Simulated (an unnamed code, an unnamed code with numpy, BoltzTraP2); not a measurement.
## LiCNO: Seebeck coefficient, 300 K against p-type doping, fitted and tested on a withheld row

System: LiCNO, 1 Li, 1 C, 1 N and 1 O in the cell, space group R3m. Cell as run: a = 5.104, b = 5.104, c = 5.104 Å, angles 37.0, 37.0, 37.0°, 4 atoms. From the study “LiCNO: band edges, effective masses and transport”.

Method: DFT PBEsol, scalar-relativistic, plane waves, PAW (unnamed code). Settings shared by all rows: cutoff 420 eV. Semilocal functionals usually give gaps that are too small, and light masses that are too light along with them.

Boltzmann transport in rigid bands with a constant relaxation time, without phonon drag. Mean of the diagonal.

Results; the value marked ? is withheld:

| p-type doping (cm⁻³) | Seebeck coefficient, 300 K (μV/K) |
| --- | --- |
| 1.000e17 | ? |
| 1.000e18 | 732.2 |
| 3.000e18 | 637.6 |
| 1.000e19 | 533.9 |
| 3.000e19 | 439.6 |
| 1.000e20 | 336.9 |
| 3.000e20 | 245.3 |
| 1.000e21 | 152.0 |

**Question.** What Seebeck coefficient, 300 K should the row at p-type doping = 1.000e17 cm⁻³ hold? Fit a suitable law to the other rows.

**Law.** For a non-degenerate semiconductor the Seebeck coefficient moves by (k/e) ln 10 = 198 μV/K for each decade of carriers, a straight line in log10 n. Only rows with |S| over 200 μV/K (a picked bound, near the onset of degeneracy) and past any maximum of |S| are used. In symbols, S = c0 + c1 log10 n, with Seebeck coefficient, 300 K in μV/K.

**Fit.** Least squares on 6 rows: the means are 19.2385 for log10 n and 487.583 for the value; the sums about the means are Sxx = 4.34129 and Sxy = -854.499. So c1 = Sxy/Sxx = -196.831 and c0 = 487.583 − c1 × 19.2385 = 4274.31.

| p-type doping (cm⁻³) | log10 n | computed | fit | computed − fit |
| --- | --- | --- | --- | --- |
| 1.000e18 | 18 | 732.2 | 731.35 | 0.85 |
| 3.000e18 | 18.477 | 637.6 | 637.46 | 0.14 |
| 1.000e19 | 19 | 533.9 | 534.52 | -0.62 |
| 3.000e19 | 19.477 | 439.6 | 440.63 | -1.03 |
| 1.000e20 | 20 | 336.9 | 337.69 | -0.79 |
| 3.000e20 | 20.477 | 245.3 | 243.80 | 1.50 |

The slope is -197 μV/K a decade, 99 % of the non-degenerate 198.

**Prediction.** At p-type doping = 1.000e17 cm⁻³, log10 n = 17, so the law predicts 928.18 μV/K. The computed value is 930.6 μV/K, 2.42 above the prediction (0.3 % of it). The row lies beyond the fitted rows, so this is an extrapolation. The miss is 2.6 times the rms residual of the fit, 0.92.

Measured cost of this study's runs, whether or not they are used above (unnamed code, PBEsol, LiCNO, 4 atoms, cutoff 420 eV), all on 2 threads of Arm Neoverse V2, shared host:

| run | k-mesh | dense mesh | runs | wall time |
| --- | --- | --- | --- | --- |
| SCF | 6×6×6 | – | 1 | 1.1 s |
| cell relaxation | 9×9×9 | – | 3 | 8.5 to 30 s each |
| SCF | 9×9×9 | – | 1 | 2.4 s |
| SCF, dense-mesh levels and bands, from a saved state | 9×9×9 | 18×18×18 | 1 | 18 s |
| SCF and states at listed k-points, from a saved state | 9×9×9 | – | 3 | 4.2 to 10 s each |

[Hosts, paths, dates, database ids (printed as entryN), source tags and the programs' standing remarks are cut or masked in the printed files.]
